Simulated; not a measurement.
## CsPbF3 (Pm-3m): a soft mode frozen in

Which phase does CsPbF3 (Pm-3m) fall into along its unstable mode, and how much energy does it gain?

Calculated with an electronic-structure code; DFT PBEsol, scalar-relativistic, plane waves, PAW; PAW set soft_1.

## (1) The structure

The structure is cubic, space group Pm-3m (No. 221). The conventional cell has a = 4.814 Å, b = 4.814 Å, c = 4.814 Å, α = 90.00°, β = 90.00°, γ = 90.00°. Cs has 12 F at 3.40 Å nearest. Nearest to Pb lie 6 F at 2.41 Å. F has 2 Pb at 2.41 Å and 4 Cs at 3.40 Å nearest. Farther neighbours and most contacts between anions are not listed.

## (2) Phonons on a q mesh

The cell comes from relaxations at this level that are not shown. Stability and thermal properties need the whole zone. Linear response on a 2×2×2 q mesh gives force constants as far as a supercell of that size would, and the tensors from the zone-centre run are typed in so that the long-range dipole term is interpolated apart.

File input.yaml:

```yaml
crystal:
  lattice:
    - [4.8142946559, 0.0, 0.0]
    - [0.0, 4.8142946559, 0.0]
    - [0.0, 0.0, 4.8142946559]
  atoms:
    - { symbol: Cs, position: [0.5, 0.5, 0.5] }
    - { symbol: Pb, position: [0.0, 0.0, 0.0] }
    - { symbol: F, position: [0.5, 0.0, 0.0] }
    - { symbol: F, position: [0.0, 0.5, 0.0] }
    - { symbol: F, position: [0.0, 0.0, 0.5] }
kpoints:
  mp_grid: { grid: [6, 6, 6] }
hamiltonian:
  xc: pbesol
  pseudopotentials: { kind: paw, paw: { folder: soft_1 }, xc_functional: pbe }
scf:
  occupations: { method: fixed }
output:
  eigenvalues: true
phonons:
  method: dfpt
  qmesh: [2, 2, 2]
  temperatures: { t_max: 1000, t_step: 50 }
  qpath:
    path:
      - [[0.0, 0.0, 0.0], [0.0, 0.5, 0.0], [0.5, 0.5, 0.0], [0.0, 0.0, 0.0], [0.5, 0.5, 0.5], [0.0, 0.5, 0.0]]
      - [[0.5, 0.5, 0.5], [0.5, 0.5, 0.0]]
    npoints: 10
  non_analytic_term:
    high_frequency_dielectric_tensor: [[3.0776, 0.0, 0.0], [0.0, 3.0776, 0.0], [0.0, 0.0, 3.0776]]
    born_effective_charges:
      - { species: Cs, tensor: [[1.3222, 0.0, 0.0], [0.0, 1.3222, 0.0], [0.0, 0.0, 1.3222]] }
      - { species: Pb, tensor: [[3.2897, 0.0, 0.0], [0.0, 3.2897, 0.0], [0.0, 0.0, 3.2897]] }
      - { species: F, tensor: [[-3.1733, 0.0, 0.0], [0.0, -0.7193, 0.0], [0.0, 0.0, -0.7193]] }
      - { species: F, tensor: [[-0.7193, 0.0, 0.0], [0.0, -3.1733, 0.0], [0.0, 0.0, -0.7193]] }
      - { species: F, tensor: [[-0.7193, 0.0, 0.0], [0.0, -0.7193, 0.0], [0.0, 0.0, -3.1733]] }
    source: "zone-centre run at this cell"
```

Run with:

```console
dft run input.yaml --threads 4 --pin off --max-ram 10240MiB --backend cpu --events-out ev --progress --plain --runs-dir out
```

Numbers of over 12 decimals in the logs are rounded to 6 here.

Output:

```text
Engine: dft, aarch64-unknown-linux-gnu
Pseudopotentials: kind: paw
Pseudopotential: Cs, paw, valence charge 9, recommended cutoff 420 eV (normal), soft_1/Cs.paw
Pseudopotential: Pb, paw, valence charge 14, recommended cutoff 420 eV (normal), soft_1/Pb.paw
Pseudopotential: F, paw, valence charge 7, recommended cutoff 420 eV (normal), soft_1/F.paw
Functional definition: PBEsol
  exchange = pbesol_x
  correlation = pbesol_c
Crystal: 5 atoms, lattice volume = 111.583 Å³
Basis set: ecut = 420 eV, 2109 PW (Γ), exchange–correlation on 72×72×72 points (8 copies of the dense FFT grid, shifted against one another)
Bands: 27, of which v1, the nominal top of the filled ones, is band 22 counted from 1 (21 counted from 0)
Symmetry: 48 space group operations
k-points: 20 of 216
Non-local potential: Cs, projectors of the file, l = 0: 3, l = 1: 2, l = 2: 2, l = 3: 2
Non-local potential: Pb, projectors of the file, l = 0: 2, l = 1: 2, l = 2: 2, l = 3: 1
Non-local potential: F, projectors of the file, l = 0: 2, l = 1: 2, l = 2: 1
PAW form: soft (Blöchl's): semilocal exchange-correlation on the pseudo side does not see the compensation charge
PAW frozen core: Cs, regenerated for the run's functional, and the local potential with it (the file was generated under x = pbe(κ = 0.804, μ = 0.219515), c = pbe(β = 0.066725))
PAW frozen core: Pb, regenerated for the run's functional, and the local potential with it (the file was generated under x = pbe(κ = 0.804, μ = 0.219515), c = pbe(β = 0.066725))
PAW frozen core: F, regenerated for the run's functional, and the local potential with it (the file was generated under x = pbe(κ = 0.804, μ = 0.219515), c = pbe(β = 0.066725))
PAW one-centre angular grid: Cs, 194 points (default); XC on 64 Gauss nodes
PAW one-centre angular grid: Pb, 590 points (default); XC on 64 Gauss nodes
PAW one-centre angular grid: F, 110 points (default); XC on 64 Gauss nodes
Initial density: superposition of atomic densities (chi_scale 0.1, normalization cell, long waves kept (reshape's long-wave potential 0.01 eV rms))
Initial wavefunctions: pseudopotential atomic-orbital guess
Functional: x = pbesol(κ = 0.804, μ = 0.123457), c = pbesol(β = 0.046)
SCF iter   1: F=—  HF=-19752.249015 eV  |F-HF|=—  |Δ(HF+E_count)|=         —  Δρ=1.25e-1  dr2=1.46e1  ethr=3.10e-3  ⟨swp⟩=4.8  Hψ=2341  notcnv=0  defer=46
preconditioner: auto → Resta (q_TF=auto, 2.336 Å⁻¹)  ε∞=3.6  [insulator: Δε(μ)=0.453 eV  Ē_g=14.206 eV  n_scr=26 (ndim 8)  ℏωp=22.8 eV  f_vac=0.011  ε∞_Penn≈3.6]
SCF iter   2: F=—  HF=-19749.096754 eV  |F-HF|=—  |Δ(HF+E_count)|=    3.15e0  Δρ=5.64e-2  dr2=2.36e0  ethr=3.10e-3  ⟨swp⟩=3.4  Hψ=1415  notcnv=0  defer=47
SCF iter   3: F=—  HF=-19748.584714 eV  |F-HF|=—  |Δ(HF+E_count)|=   5.12e-1  Δρ=1.46e-2  dr2=4.40e-1  ethr=3.10e-3  ⟨swp⟩=2.0  Hψ=1145  notcnv=0  defer=33
SCF iter   4: F=—  HF=-19748.454214 eV  |F-HF|=—  |Δ(HF+E_count)|=   1.31e-1  Δρ=4.72e-3  dr2=3.04e-2  ethr=1.00e-3  ⟨swp⟩=2.9  Hψ=1069  notcnv=0  defer=56
SCF iter   5: F=—  HF=-19748.450416 eV  |F-HF|=—  |Δ(HF+E_count)|=   3.80e-3  Δρ=9.62e-4  dr2=1.08e-3  ethr=6.90e-5  ⟨swp⟩=2.5  Hψ=995  notcnv=0  defer=59
SCF iter   6: F=—  HF=-19748.450914 eV  |F-HF|=—  |Δ(HF+E_count)|=   4.99e-4  Δρ=2.37e-4  dr2=5.56e-5  ethr=2.46e-6  ⟨swp⟩=2.8  Hψ=896  notcnv=0  defer=57
SCF iter   7: F=—  HF=-19748.450924 eV  |F-HF|=—  |Δ(HF+E_count)|=   9.87e-6  Δρ=2.88e-5  dr2=7.99e-7  ethr=1.26e-7  ⟨swp⟩=2.0  Hψ=900  notcnv=0  defer=53
SCF iter   8: F=—  HF=-19748.450925 eV  |F-HF|=—  |Δ(HF+E_count)|=   2.90e-7  Δρ=7.36e-6  dr2=7.73e-8  ethr=1.82e-9  ⟨swp⟩=2.0  Hψ=908  notcnv=0  defer=40
SCF iter   9: F=—  HF=-19748.450925 eV  |F-HF|=—  |Δ(HF+E_count)|=   2.29e-7  Δρ=2.33e-6  dr2=6.86e-9  ethr=1.76e-10  ⟨swp⟩=2.0  Hψ=907  notcnv=0  defer=40
SCF iter  10: F=—  HF=-19748.450925 eV  |F-HF|=—  |Δ(HF+E_count)|=   8.53e-9  Δρ=3.30e-7  dr2=1.27e-10  ethr=1.56e-11  ⟨swp⟩=2.0  Hψ=901  notcnv=0  defer=40
SCF iter  11: F=-19748.450925 eV  HF=-19748.450925 eV  |F-HF|=0.00e0  |Δ(HF+E_count)|=  3.13e-10  Δρ=6.26e-8  dr2=3.57e-12  ethr=1.00e-12  ⟨swp⟩=13.9  Hψ=3676  notcnv=0
SCF 1 converged in 11 iterations: F = -19748.450925 eV  dr2 = 3.57e-12
  greatest PAW one-centre occupation: 0.985 electrons in one spin orbital (limit 2), on the Pb atom at site 1 (counted from 0), in its partial waves of l = 2
NSCF: frozen V_eff on 20 k-points
NSCF: frozen V_eff on 64 k-points
DFPT response loops at q = (0, 0, 0) (fractional): preconditioner auto → none (the input reference at scf.mixing.eps_inf says where Resta's filter doesn't serve); β = 0.50; Broyden in place of MSR1
NSCF: frozen V_eff on 128 k-points
DFPT response loops at q = (0, 0, -0.5) (fractional): preconditioner auto → Resta (q_TF=auto, 2.336 Å⁻¹)  ε∞=4.8 (no band partly filled); β = 1.00, the filter's whole step (`scf.mixing.beta` (0.50) is not read by the response loops at its default; to damp them type it under 1.00, their step now; it binds the ground state too); Broyden in place of MSR1
NSCF: frozen V_eff on 128 k-points
DFPT response loops at q = (0, -0.5, -0.5) (fractional): mixed as the last ones told, above
NSCF: frozen V_eff on 128 k-points
DFPT response loops at q = (-0.5, -0.5, -0.5) (fractional): mixed as the last ones told, above
SCF converged after 11 iterations
Free energy (F): -19748.450925 eV
Harris-Foulkes:  -19748.450925 eV  (|F-HF|=0.00e0)
Internal energy: -19748.450925 eV  (E = F + TS)
E sigma→0 (E₀):  -19748.450925 eV
Fermi energy:    5.576521 eV
--- Per-component energies (eV) ---
  E_band       = -220.320358
  E_kinetic    = 1026.732535
  E_local      = -3572.111625  (includes V_loc(G=0)·N_el)
  E_nonlocal   = 593.047818
  E_hartree    = 1395.935692
  E_xc         = -612.196388
  E_vxc        = -571.834761  (∫ρ·V_xc dr)
  E_paw        = -15809.068710  (= ΣΔE_a)
  E_vpaw       = -488.027896  (= ΣTr[D̂ρ^β])
  E_aug_tail   = 0.002092  (compensation charges beyond the density's cutoff)
  E_ewald      = -2771.126001
  E_core_change = 0.333662  (= ΣΔE_core)
  E_smearing   = -0.000000  (= −TS)
  E_closure    = -0.000000  (closes the sum)
  Σ components = -19748.450925   (vs F -19748.450925, Δ=0.00e0)
--- Band table (eV; the first three rows and the last of 20) ---
  k-point 0: bands = [... 18 lower, 1.9003, 2.0273, 2.0273, 2.0273, 9.9823, 10.2108, 10.2108, 11.8444, ... 1 higher]
  k-point 1: bands = [... 18 lower, 1.8874, 2.0075, 2.0075, 2.1424, 9.7935, 10.3607, 10.6007, 11.3970, ... 1 higher]
  k-point 2: bands = [... 18 lower, 1.8669, 1.9667, 1.9667, 2.9601, 9.1072, 10.6872, 11.0008, 11.0008, ... 1 higher]
  k-point 19: bands = [... 18 lower, 2.1952, 2.1952, 2.1952, 5.5765, 8.2028, 8.2028, 8.2028, 13.6671, ... 1 higher]
--- Phonons (Γ-DFPT): 4 representative perturbations + reference (Σ response iterations 14) ---
  ASR residual: 2.740e-5 → 0.000e0 eV/Å²; symmetrization residual: 5.722e-6 eV/Å²
  ASR residual per site (eV/Å²): 2.74e-5 9.97e-6 1.98e-5 1.98e-5 1.98e-5
  Γ frequencies (cm⁻¹): -51.62 -51.62 -51.62 0.00 0.00 0.00 24.61 24.61 24.61 54.77 54.77 54.77 169.78 169.78 169.78
--- Phonons (arbitrary-q DFPT): 4 irreducible q on the 2×2×2 mesh ---
  q = [0.0000, 0.0000, 0.0000] (star 1, of the zone-centre solve; hermiticity 2.79e-6, symmetrization 5.62e-12): -51.62 -51.62 -51.62 -0.00 0.00 0.00 24.61 24.61 24.61 54.77 54.77 54.77 169.78 169.78 169.78
  q = [0.0000, 0.0000, -0.5000] (star 3, 9 solved perturbations in 504 linear systems a pass and spin channel, the states on 64 of 216 k-point pairs; hermiticity 9.99e-7, symmetrization 3.87e-13): 6.06 6.06 17.09 17.09 37.98 37.98 53.07 57.53 61.46 68.97 68.97 157.08 167.79 167.79 385.02
  q = [0.0000, -0.5000, -0.5000] (star 3, 9 solved perturbations in 504 linear systems a pass and spin channel, the states on 64 of 216 k-point pairs; hermiticity 1.48e-6, symmetrization 2.97e-13): -65.70 -34.00 -34.00 26.97 34.06 51.79 51.79 71.22 71.22 127.30 127.30 156.42 165.57 325.38 409.05
  q = [-0.5000, -0.5000, -0.5000] (star 1, 4 solved perturbations in 184 linear systems a pass and spin channel, the states on 64 of 216 k-point pairs; hermiticity 3.14e-7, symmetrization 4.21e-12): -68.31 -68.31 -68.31 20.36 20.36 20.36 114.95 114.95 114.95 129.79 129.79 129.79 325.29 325.29 422.65
  sum rule: each row above includes the acoustic sum rule's correction from the zone centre's row sums; it moved no ω² by more than (0.53 cm⁻¹)²
  mesh force constants: q→R imaginary residual 9.32e-18; ASR residual 2.740e-5 → 0.000e0 eV/Å²; symmetrization residual 5.329e-15 eV/Å²
  interpolated dispersion: 63 rows × 15 modes
  density of states and harmonic sums: on the 14×14×14 q-mesh, interpolated from the force constants of a 2×2×2 supercell (with the dipole–dipole term of supplied tensors)
  largest difference from the sums on the solved wave vectors: F 3.16e-1 eV, S 3.63e-4 and C_V 7.52e-5 eV/K
  zero-point energy: 0.092495 eV/cell   skipped modes (ω ≤ 0): 331, of them read as no rigid motion or as one in doubt: 328 (2.800e0 modes/cell left out, lowest -68.31 cm⁻¹)   left out of the sums: 1.87e-1 of the cell's modes: C_V's classical limit lies that fraction below 3 k_B per atom; for a crystal, a wire or a layer, F and S can be off by more, and a phonons.interpolated_qmesh denser along its periods is the remedy for the sampling
```

The job ended after 2 min (4 threads of Arm Neoverse V2, shared host; peak memory 0.91 GiB).

Reading the cycles: dr2 is the Hartree energy of the density residual (eV), the measure of convergence; HF is the Harris–Foulkes estimate of the energy, which meets the free energy F at convergence.

Numbers from this step:

| Item | Value |
| --- | --- |
| gap on the k-mesh | 2.626 eV |
| volume per atom | 22.32 Å³ |
| sum-rule residual before enforcement | 2.74e-5 eV/Å² |
| lowest frequency on the path | -68.31 cm⁻¹ |
| point group | m-3m |
| highest frequency on the path or at a solved wavevector | 422.6 cm⁻¹ |
| highest optical mode at the zone centre (no LO-TO term) | 169.8 cm⁻¹ |
| lowest optical zone-centre mode | -51.62 cm⁻¹ |
| lowest mode on the q mesh (acoustic modes at Γ apart) | -68.31 cm⁻¹ |

Frequencies (cm⁻¹) solved at each irreducible wavevector; negative means imaginary. Frequencies by wavevector, by row:

```tsv
q in reciprocal lattice units	star	mode 1	mode 2	mode 3	mode 4	mode 13	mode 14	mode 15
0 0 0	1	-51.6	-51.6	-51.6	0	169.8	169.8	169.8
0 0 -0.5	3	6.1	6.1	17.1	17.1	167.8	167.8	385
0 -0.5 -0.5	3	-65.7	-34	-34	27	165.6	325.4	409.1
-0.5 -0.5 -0.5	1	-68.3	-68.3	-68.3	20.4	325.3	325.3	422.6
```

Interpolated from a 2×2×2 q mesh, with the LO-TO term (at Γ the limit along the path; where Γ stands inside the path, tables give the limit on arrival). Phonon branches along the path, in cm⁻¹:

```tsv
point	branch 1	branch 2	branch 3	branch 4	branch 12	branch 13	branch 14	branch 15
Γ	-52	-52	-49	0	60	170	170	348
halfway	-37	-37	15	15	118	169	169	365
X	6	6	17	17	157	168	168	385
halfway	-54	-20	5	23	154	167	267	390
M	-66	-34	-34	27	156	166	325	409
halfway	-50	-16	-16	26	127	168	245	364
Γ	-52	-52	-49	0	60	170	170	348
halfway	-48	-48	-46	25	126	250	250	365
R	-68	-68	-68	20	130	325	325	423
halfway	-56	-51	-44	23	146	254	278	394
X	6	6	17	17	157	168	168	385
jump to R	-68	-68	-68	20	130	325	325	423
halfway	-67	-55	-55	22	143	264	325	411
M	-66	-34	-34	27	156	166	325	409
```

Symmetry leaves 4 wavevectors to solve. The lowest mode among them, the acoustic zeros apart, lies at q = (-0.5, -0.5, -0.5) and is imaginary, 68.3i cm⁻¹, so the energy falls along it.

## (3) The mode frozen in, largest atomic shift 0 Å

The mode followed lies at q = (-0.5, -0.5, -0.5) with frequency 68.3i cm⁻¹ and is 3-fold degenerate, the softest among the wavevectors solved. At small amplitude the distorted cell has space group no. 74 by a symmetry search on the positions. The undistorted cell that holds it gives the zero of energy on the same k mesh.

System of this step: CsPbF3. Symmetry: Pm-3m, No. 221, cubic system. The conventional cell has a = 4.814 Å, b = 4.814 Å, c = 4.814 Å, α = 90.00°, β = 90.00°, γ = 90.00°. Cs has 12 F at 3.40 Å nearest. Nearest to Pb lie 6 F at 2.41 Å. F has 2 Pb at 2.41 Å and 4 Cs at 3.40 Å nearest. Farther neighbours and most contacts between anions are not listed.

File input.yaml:

```yaml
crystal:
  lattice:
    - [4.8142946559, 4.8142946559, 0.0]
    - [4.8142946559, 0.0, 4.8142946559]
    - [4.8142946559, 0.0, -4.8142946559]
  atoms:
    - { symbol: Cs, position: [0.5, 0.25, 0.75] }
    - { symbol: Cs, position: [0.5, 0.75, 0.25] }
    - { symbol: Pb, position: [0.0, 0.0, 0.0] }
    - { symbol: Pb, position: [0.0, 0.5, 0.5] }
    - { symbol: F, position: [0.0, 0.25, 0.25] }
    - { symbol: F, position: [0.0, 0.75, 0.75] }
    - { symbol: F, position: [0.5, 0.75, 0.75] }
    - { symbol: F, position: [0.5, 0.25, 0.25] }
    - { symbol: F, position: [0.0, 0.25, 0.75] }
    - { symbol: F, position: [0.0, 0.75, 0.25] }
kpoints:
  mp_grid: { grid: [6, 6, 6] }
hamiltonian:
  xc: pbesol
  pseudopotentials: { kind: paw, paw: { folder: soft_1 }, xc_functional: pbe }
scf:
  occupations: { method: gaussian, width: 0.02 }
output:
  forces: true
  stress: true
  eigenvalues: true
```

Output:

```text
[...]
Crystal: 10 atoms, lattice volume = 223.166 Å³
Basis set: ecut = 420 eV, 4285 PW (Γ), exchange–correlation on 96×96×96 points (8 copies of the dense FFT grid, shifted against one another)
Bands: 54, of which v1, the nominal top of the filled ones, is band 44 counted from 1 (43 counted from 0)
Symmetry: 96 space group operations
[...]
k-points: 16 of 216
[...]
k-point 0: bands = [... 40 lower, 2.1950, 2.1950, 2.1950, 5.5763, 8.2028, 8.2028, 8.2028, 9.9823, ... 4 higher]
  k-point 1: bands = [... 40 lower, 2.1546, 2.1546, 2.1744, 5.2112, 8.4414, 8.4414, 8.6313, 10.0055, ... 4 higher]
  k-point 2: bands = [... 40 lower, 2.0931, 2.1191, 2.5142, 4.4036, 9.0566, 9.0566, 9.4788, 10.0434, ... 4 higher]
  k-point 15: bands = [... 40 lower, 2.0228, 2.1377, 3.7165, 4.2312, 8.7936, 9.0826, 9.7393, 10.5244, ... 4 higher]
[key lines of the parts left out:]
SCF converged after 9 iterations
Free energy (F): -39496.902757 eV
Fermi energy:    6.889479 eV
P = ⅓ Tr σ = 0.0014 GPa (0.014 kbar)
```

Run time: 3.6 s. Hardware: 4 threads; peak memory 0.69 GiB; 13 s of CPU time.

This step gave:

| Property | Result |
| --- | --- |
| pressure | 0.001432 GPa |
| gap on the k-mesh | 2.627 eV |
| energy from the undistorted cell | 0 meV/atom |

At this level the gap is 2.63 eV on the k-mesh of the self-consistent run, which can miss the band edges.

## (4) The mode frozen in, largest atomic shift 0.45 Å

The atoms are moved along the unstable eigenvector, the largest shift by 0.45 Å, with the cell fixed.

input.yaml, the sections that differ from step 3:

```yaml
crystal:
  lattice:
    - [4.8142946559, 4.8142946559, 0.0]
    - [4.8142946559, 0.0, 4.8142946559]
    - [4.8142946559, 0.0, -4.8142946559]
  atoms:
    - { symbol: Cs, position: [0.5, 0.25, 0.75] }
    - { symbol: Cs, position: [0.5, 0.75, 0.25] }
    - { symbol: Pb, position: [0.0, 0.0, 0.0] }
    - { symbol: Pb, position: [0.0, 0.5, 0.5] }
    - { symbol: F, position: [0.0, 0.216952786, 0.283047214] }
    - { symbol: F, position: [0.0, 0.783047214, 0.716952786] }
    - { symbol: F, position: [0.5, 0.783047214, 0.716952786] }
    - { symbol: F, position: [0.5, 0.216952786, 0.283047214] }
    - { symbol: F, position: [-0.066094428, 0.316094428, 0.816094428] }
    - { symbol: F, position: [0.066094428, 0.683905572, 0.183905572] }
# kpoints, hamiltonian, scf, output: as in step 3
```

Output:

```text
[...]
Crystal: 10 atoms, lattice volume = 223.166 Å³
Basis set: ecut = 420 eV, 4285 PW (Γ), exchange–correlation on 96×96×96 points (8 copies of the dense FFT grid, shifted against one another)
Bands: 54, of which v1, the nominal top of the filled ones, is band 44 counted from 1 (43 counted from 0)
Symmetry: 8 space group operations
[...]
k-points: 46 of 216
[...]
k-point 0: bands = [... 40 lower, 2.1112, 2.1153, 2.2229, 5.1990, 8.0754, 8.1435, 8.2107, 10.0806, ... 4 higher]
  k-point 1: bands = [... 40 lower, 2.0965, 2.1047, 2.3063, 4.8802, 8.2989, 8.3677, 8.5702, 10.0503, ... 4 higher]
  k-point 2: bands = [... 40 lower, 2.0565, 2.0956, 2.5784, 4.1514, 8.8833, 8.9125, 9.3257, 9.9897, ... 4 higher]
  k-point 45: bands = [... 40 lower, 2.0457, 2.1410, 3.5420, 3.9844, 8.6217, 8.9107, 9.4670, 10.2790, ... 4 higher]
[key lines of the parts left out:]
SCF converged after 9 iterations
Free energy (F): -39496.969281 eV
Fermi energy:    6.637200 eV
P = ⅓ Tr σ = -0.6143 GPa (-6.143 kbar)
```

The job ended after 9.8 s (4 threads; peak memory 0.85 GiB).

Numbers from this step:

```yaml
pressure: -0.6143 GPa
gap_on_the_k_mesh: 2.876 eV
energy_from_the_undistorted_cell: -6.652 meV/atom
```

The energy, extrapolated to zero smearing, is -6.65 meV/atom against the undistorted cell.

The run ends at a pressure of -0.61 GPa, with forces up to 0.078 eV/Å.

## (5) Energy along the mode, all amplitudes (two of the runs are shown above)

An imaginary frequency means negative curvature, so the energy should fall and then rise again as anharmonic terms take over.

This step gave:

```yaml
depth_at_the_lowest_point_sampled: 6.652 meV/atom
largest_atomic_shift_at_that_point: 0.45 Å
```

Energy from the parent against largest atomic shift:

```tsv
largest atomic shift (Å)	energy from the parent (meV/atom)
0.000	0
0.040	-0.104
0.080	-0.409
0.140	-1.21
0.220	-2.77
0.320	-4.99
0.450	-6.65
0.600	-2.85
```

Displacement at unit largest shift by atom:

```tsv
atom	x (Å)	y (Å)	z (Å)	size
Cs1	0.000	0.000	0.000	0.000
Cs2	0.000	0.000	0.000	0.000
Pb3	0.000	0.000	0.000	0.000
Pb4	0.000	0.000	0.000	0.000
F5	0.000	0.000	-0.707	0.707
F6	0.000	0.000	0.707	0.707
F7	0.000	0.000	0.707	0.707
F8	0.000	0.000	-0.707	0.707
F9	0.707	-0.707	0.000	1.000
F10	-0.707	0.707	0.000	1.000
```

The lowest of the steps tried is at 0.45 Å, 6.65 meV/atom below the parent; the bottom of the well need not coincide with a step.

[end of part 1 of 3]

[Logs are printed without paths, hosts, clocks, repeated set-up lines and the standing remarks that a program may print on its own settings, such as how far it seeks lower states.]

[Hosts, paths, dates, database ids (printed as entryN), source tags and the programs' standing remarks are cut or masked in the printed files.]
